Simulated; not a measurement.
# V_P (−1) in a 54-atom cell of BP (F-43m), part 2 of 2

One charge state (−1) of a vacancy in BP (F-43m), run in a cell of 54 host atoms with 1 P taken out.

Plane-wave PAW DFT, r2SCAN; relaxation and single points of a defect supercell at fixed charge in a uniform background.

So far: The structure; Geometry, r2SCAN.

## Step 2: Geometry, r2SCAN (continued)

Level of this step: plane-wave PAW DFT, r2SCAN; relaxation of all atoms of a defect supercell at fixed charge in a uniform background; PAW set soft_1.

Step by step:

```
step  energy less that of the first step (eV)  largest force component (eV/Å)
   1                                   0.0000                          1.6355
   2                                  -1.3668                          0.8272
   3                                  -1.7698                          0.0899
   4                                  -1.7694                          0.1392
   5                                  -1.7729                          0.0120
```

Relaxation step 4 was tried and not accepted.

The atoms that moved most (Å, from the sites as typed, ahead of the random displacement, the mean shift of all atoms taken out):

```
atom      dx      dy      dz  length
 B32  -0.119  -0.106   0.106   0.191
 B34   0.104   0.119   0.105   0.190
 B16   0.103  -0.102  -0.118   0.186
 B28  -0.072   0.072  -0.073   0.125
  P6   0.003  -0.020   0.020   0.028
  P4   0.020  -0.004   0.019   0.028
 P21   0.019  -0.020   0.002   0.028
 P15  -0.018   0.009  -0.017   0.027
```

The largest force component ends at 0.0120 eV/Å, within the tolerance of 0.02 eV/Å. The energy fell by 1.77 eV, counted from the randomly displaced start.

Neighbours of the ideal centre at the end:

```
atom  distance (Å)
 B28         2.114
 B16         2.180
 B32         2.183
 B34         2.190
  P4         3.221
  P6         3.225
 P21         3.225
 P51         3.236
 P13         3.238
 P15         3.239
  P8         3.240
 P45         3.240
 P25         3.244
 P47         3.245
 P11         3.249
 P27         3.249
```

## Step 3: Single point

This run also reports how far each state near the gap is spread, and the spin density at the nuclei.

Contents of qm1_M2.point/input.yaml:

```yaml
crystal:
  checkpoint: "../qm1_M2.relax.run"
  host: checkpoint
total_charge: -1
basis:
  ecutwfc: 500
  xc_grid: 2
hamiltonian:
  xc: r2scan
  pseudopotentials: { kind: paw, paw: { folder: soft_1 } }
kpoints:
  mp_grid: { grid: [2, 2, 2], shift: [0.5, 0.5, 0.5] }
magnetization:
  spin_polarized: true
  initial_magnetization: 2
  spin_locking: { lock_magnetization: hard }
scf:
  occupations: { method: fixed }
  max_iter: 60
output:
  forces: true
  eigenvalues: true
  charged_corrections:
    epsilon: 9.31
    static_epsilon: 9.42
    defect_position: [0.25, 0.583333, 0.583333]
  eigenstates: { localisation: true }
  populations: true
  efg: {}
checkpoint:
  read: "../qm1_M2.relax.run"
  write: "../qm1_M2.point.run"
  compress: false
  write_wavefunctions: false
  write_every: 100000
```

On the command line:

```bash
$ dft run input.yaml --threads 4 --pin off --max-ram 7536MiB --backend cpu --events-out ev --progress --plain --runs-dir out
```

Numbers of over 12 decimals in the logs are rounded to 6 here.

Log:

```text
[...]
crystal.checkpoint: the structure is that of <dir>, a `relax` run, at its step 5: its result, under r2scan at a charge of -1 e; 53 atoms read, 0 with a starting moment; crystal.structure_sha256 for this input is
[...]
Crystal: 53 atoms, lattice volume = 658.912 Å³
Basis set: ecut = 500 eV, 16625 PW (Γ), exchange–correlation on 144×144×144 points (8 copies of the dense FFT grid, shifted against one another)
Bands: 160, of which v1, the nominal top of the filled ones, is band 106 counted from 1 (105 counted from 0)
Symmetry: 1 space group operations
[...]
k-points: 4 of 8 (time reversal used)
[...]
Stability of the state it starts from, as read at its close in the collinear treatment: not read, because the mixer in use, unlike msr1, does not test its closes by its own steps (another_mixer); its run was given moments
Starting moments: Σ|m| = 2 μB on 53 of 53 sites; this step starts from the density that it was given
[...]
SCF iter   1: F=—  HF=-23975.477251 eV  |F-HF|=—  |Δ(HF+E_count)|=         —  Δρ=1.26e-6 (↑1.26e-6 ↓1.19e-6)  dr2=3.60e-8  dr2_τ=1.34e-10  dr2_m=1.65e-10  M=2.000 μB ∫|m|=3.301 μB  β_m=1.20  ethr=5.38e-11  ⟨swp⟩=3.5  Hψ=3007  notcnv=0
[...]
SCF iter   2: F=-23975.477251 eV  HF=-23975.477251 eV  |F-HF|=1.20e-8  |Δ(HF+E_count)|=   9.12e-9  Δρ=9.55e-7 (↑9.55e-7 ↓9.29e-7)  dr2=2.14e-8  dr2_τ=7.55e-11  dr2_m=3.56e-11  M=2.000 μB ∫|m|=3.301 μB  ethr=1.70e-11  ⟨swp⟩=3.0  Hψ=2180  notcnv=0
SCF 1 converged in 2 iterations: F = -23975.477251 eV  dr2 = 2.14e-8
[...]
this state was not tested for a lower state beside it, because the mixer in use, unlike msr1, does not test its closes by its own steps (another_mixer; see scf.mixing.algorithm and scf.lower_state_search)
SCF converged after 2 iterations
Magnetization: 2.0000 μB (107.0000 up, 105.0000 down)
Absolute magnetization: 3.3111 μB (∫|ρ↑−ρ↓|, with the PAW one-centre terms)
[...]
Per-site moments (μB) at R_I (Å): [(0.00477288, 0.822584), (-0.000786824, 0.823048), (0.010885, 0.822190), [... 50 left out ...]
Free energy (F): -23975.477251 eV
[...]
Internal energy: -23975.477251 eV  (E = F + TS)
E sigma→0 (E₀):  -23975.477251 eV
Fermi energy:    9.510724 (↑ 9.510724, ↓ 8.351637) eV
[...]
--- Forces (eV/Å), atoms counted from 1 ---
  atom   1  B      0.00087376     0.00034990     0.00049935
  atom   2  P     -0.00184382    -0.00076256     0.00255239
  [... 1 atom left out ...]
  atom   4  P      0.00091451     0.00351446     0.00106059
  [... 1 atom left out ...]
  atom   6  P     -0.00269580    -0.00093805    -0.00086434
  [... 6 atoms left out ...]
  atom  13  P      0.00149649     0.00006925    -0.00025710
  [... 1 atom left out ...]
  atom  15  P     -0.00018380    -0.00233765    -0.00069906
  atom  16  B      0.00874356    -0.00808283     0.00141287
  [... 4 atoms left out ...]
  atom  21  P      0.00115499    -0.00374973    -0.00284785
  [... 6 atoms left out ...]
  atom  28  B     -0.00935687     0.01029633    -0.01204437
  [... 3 atoms left out ...]
  atom  32  B      0.00421682     0.00930606    -0.00153852
  [... 1 atom left out ...]
  atom  34  B      0.00468153    -0.00856713    -0.00170720
  [... 16 atoms left out ...]
  atom  51  P      0.00376561    -0.00336182     0.00139159
  [... 2 atoms left out ...]
  max |Σ_I F_I| component: 4.89e-3 eV/Å
--- PAW observables at the nuclei: V_zz in 10²¹ V/m², potentials from the cell's mean, atoms counted from 1 ---
  [... 6 lines on atoms farther from the defect left out ...]
  atom   4  P  V_zz =    -0.752039   η = 0.7052   by run symmetry: allowed
            electrostatic potential = -1493.995742 V   contact ρ = 16084.283379 e/Å³   contact ρ_s (e/Å³): all electrons +0.240772, valence +0.220631
  [... 2 lines on atoms farther from the defect left out ...]
  atom   6  P  V_zz =    -0.924378   η = 0.3626   by run symmetry: allowed
[...]
atom  13  P  V_zz =    -1.332058   η = 0.1990   by run symmetry: allowed
[...]
atom  15  P  V_zz =    -1.393195   η = 0.4459   by run symmetry: allowed
[...]
atom  16  B  V_zz =    +0.262078   η = 0.1867   by run symmetry: allowed
[...]
atom  21  P  V_zz =    -0.920001   η = 0.3754   by run symmetry: allowed
[...]
atom  28  B  V_zz =    +1.084898   η = 0.0414   by run symmetry: allowed
[...]
atom  32  B  V_zz =    +0.261338   η = 0.1841   by run symmetry: allowed
[...]
atom  34  B  V_zz =    +0.313940   η = 0.0839   by run symmetry: allowed
[...]
atom  51  P  V_zz =    -1.327771   η = 0.2071   by run symmetry: allowed
[...]
--- Charged-cell corrections in eV (Makov–Payne, q = -1.000 e, ε = 9.310 of the electrons, 9.420 with the ions) ---
[...]
E_corr1          = +0.256686  (monopole, q²α_M/2εL)
  F Makov-Payne    = n/a  (the rows are of the electrons' constant alone; dft place-levels tells what screens the charge)
[...]
--- Band table (eV; the first three rows and the last of 8) ---
[...]
[... further k-points left out ...]
--- Löwdin populations: 53 sites ---
  site symbol       q [e]    m [muB]
     0      B      3.6107     0.0096
     1      P      4.3571    -0.0014
  [... 1 atom left out ...]
     3      P      4.3276     0.0323
  [... 1 atom left out ...]
     5      P      4.3269     0.0315
  [... 6 atoms left out ...]
    12      P      4.3218    -0.0408
  [... 1 atom left out ...]
    14      P      4.3211    -0.0398
    15      B      3.6140     0.7211
  [... 4 atoms left out ...]
    20      P      4.3271     0.0314
  [... 6 atoms left out ...]
    27      B      3.5598    -0.4709
  [... 3 atoms left out ...]
    31      B      3.6143     0.7214
  [... 1 atom left out ...]
    33      B      3.6173     0.6995
  [... 16 atoms left out ...]
    50      P      4.3224    -0.0407
  [... 2 atoms left out ...]
  spilling = 0.008651 (of n_electrons = 212.000000)
```

Elapsed: 34 s, on 4 threads of Intel Xeon Platinum 8375C at 2.90GHz (Ice Lake), shared host; peak memory 3 GiB.

From eigenstates.tsv, first k-point; energies on the run's zero. The participation number counts the atoms that a state is spread over, of 53; bands count from 0.

```
spin  band  energy (eV)  occupation  participation  largest share on  share
down    99        7.000        1.00           46.4               B14   0.03
down   100        7.008        1.00           46.8               P35   0.03
down   101        7.092        1.00           48.0                B3   0.03
down   102        7.656        1.00           16.9               B28   0.21
down   103        7.814        1.00           48.4                B9   0.03
down   104        7.955        1.00           28.0               B28   0.11
down   105        9.992        0.00           24.3               B28   0.13
down   106       10.149        0.00           51.2               P29   0.03
down   107       10.170        0.00           50.6               B34   0.04
down   108       10.347        0.00           46.6               B28   0.05
down   109       10.462        0.00           46.5               P31   0.03
  up   101        7.036        1.00           46.0                B9   0.03
  up   102        7.138        1.00           11.5               B16   0.16
  up   103        7.721        1.00           46.1                B9   0.03
  up   104        7.783        1.00           47.8                B9   0.03
  up   105        9.148        1.00            6.4               B34   0.37
  up   106        9.511        1.00            7.6               B32   0.25
  up   107       10.101        0.00           46.5               B28   0.06
  up   108       10.195        0.00           50.3               P29   0.03
  up   109       10.256        0.00           49.2               P49   0.03
  up   110       10.393        0.00           38.9               B28   0.09
  up   111       10.491        0.00           44.0               P31   0.03
```

Under r2SCAN at the first k-point of a 2×2×2 shifted mesh, the highest filled state is spin up, spread over 8 of 53 atoms, and the lowest empty one, 0.48 eV above it, is spin down, spread over 24 of 53 atoms.

Löwdin populations of the atoms near the centre, and their excess over far atoms of the same element, which can also hold differences between inequivalent host sites (the log counts sites from 0):

```
atom  distance from the centre (Å)  electrons  excess
 B28                          2.11      3.560  -0.046
 B16                          2.18      3.614   0.008
 B32                          2.18      3.614   0.009
 B34                          2.19      3.617   0.011
  P4                          3.22      4.328  -0.029
  P6                          3.22      4.327  -0.029
 P21                          3.22      4.327  -0.029
 P51                          3.24      4.322  -0.034
```

The largest moments in the atoms' spheres: B16 0.28, B32 0.28, B34 0.27, B28 -0.17, B52 0.04, B30 0.04 μB.

Isotropic hyperfine couplings from the contact spin densities (Fermi contact term with core polarisation, no dipolar part), the largest:

```
atom  isotope  distance from the centre (Å)  contact spin density (e/Å³)  A (MHz)
 B16      11B                          2.18                        0.900     95.7
 B32      11B                          2.18                        0.889     94.5
 B34      11B                          2.19                        0.874     92.9
 B28      11B                          2.11                       -0.449    -47.8
 P13      31P                          3.24                       -0.309    -41.5
 P51      31P                          3.24                       -0.308    -41.3
 P15      31P                          3.24                       -0.304    -40.9
  P6      31P                          3.22                        0.243     32.6
 P21      31P                          3.22                        0.242     32.4
  P4      31P                          3.22                        0.241     32.3
```

From the caveats of place-levels on the r2SCAN run of this state at a 2×2×2 shifted mesh, each cut to its opening words:

- charge −1 (2 μB): it parts from the run at its places by a charge that spreads by about 1.6 Å along one vector (1.4 Å or more is wide), by its potential at epsilon 9.31, taken [...]
- charge −1 (2 μB): its alignment with the host at atomic sites is doubtful: the mean over the far sites moves by +0.0759 eV from their farther parts to their nearer, more than [...]
- charge −1 (2 μB): flagged: stability check not made

## Step 4: What came out

```
charge                                                                 : −1
total moment                                                           : 2.00 μB, locked in the input
energy over the lowest state of this charge, uncorrected               : 0.03 eV
energy gained in the first finished relaxation of this state as set up : 1.77 eV, from the randomly displaced start
largest displacement from the ideal sites                              : 0.19 Å
atoms nearest to the centre                                            : B 2.11, B 2.18, B 2.18, B 2.19, P 3.22, P 3.22, P 3.22, P 3.24, P 3.24, P 3.24, P 3.24, P 3.24, P 3.24, P 3.24 Å
highest filled state at the first k-point                              : spin up, spread over 8 of 53 atoms
lowest empty state at the first k-point                                : 0.48 eV above it, spin down, spread over 24 of 53 atoms
largest contact hyperfine coupling                                     : 96 MHz (11B, B16)
```

At charge −1 the cell relaxes by 1.77 eV from its start (a figure that depends in part on that start) in its first finished relaxation; after the last one (r2SCAN) atoms stand up to 0.19 Å from the ideal sites; at the first k-point the highest filled state is spread over 8 of 53 atoms and the lowest empty one lies 0.48 eV above it. place-levels (r2SCAN) holds charge −1 at 0 μB (lowest) and 2 μB (0.01 eV over the lowest), and puts (0/−1) at 1.46 eV above the valence top, with a gap of 1.47 eV. Another run of this charge, with another spin or start, lies 0.03 eV lower under r2SCAN at a 2×2×2 shifted mesh, a margin that sampling or further relaxation can turn. The energy fell by 1.773 eV from the randomly displaced start; against the sites as typed, B32 ends farthest off, by 0.19 Å, once the mean shift is taken out. Limits: r2SCAN makes the gap too small and tends to spread out bound carriers.

[Logs are printed without paths, hosts, clocks, repeated set-up lines and the standing remarks that a program may print on its own settings, such as how far it seeks lower states.]

[Hosts, paths, dates, database ids (printed as entryN), source tags and the programs' standing remarks are cut or masked in the printed files.]

[A defect's name tells the site on which it was built; relaxed atoms can leave that site.]

[For some hosts the program warned that the k-mesh of the response run may be too coarse for force constants and the static dielectric constant; such warnings are not shown here.]
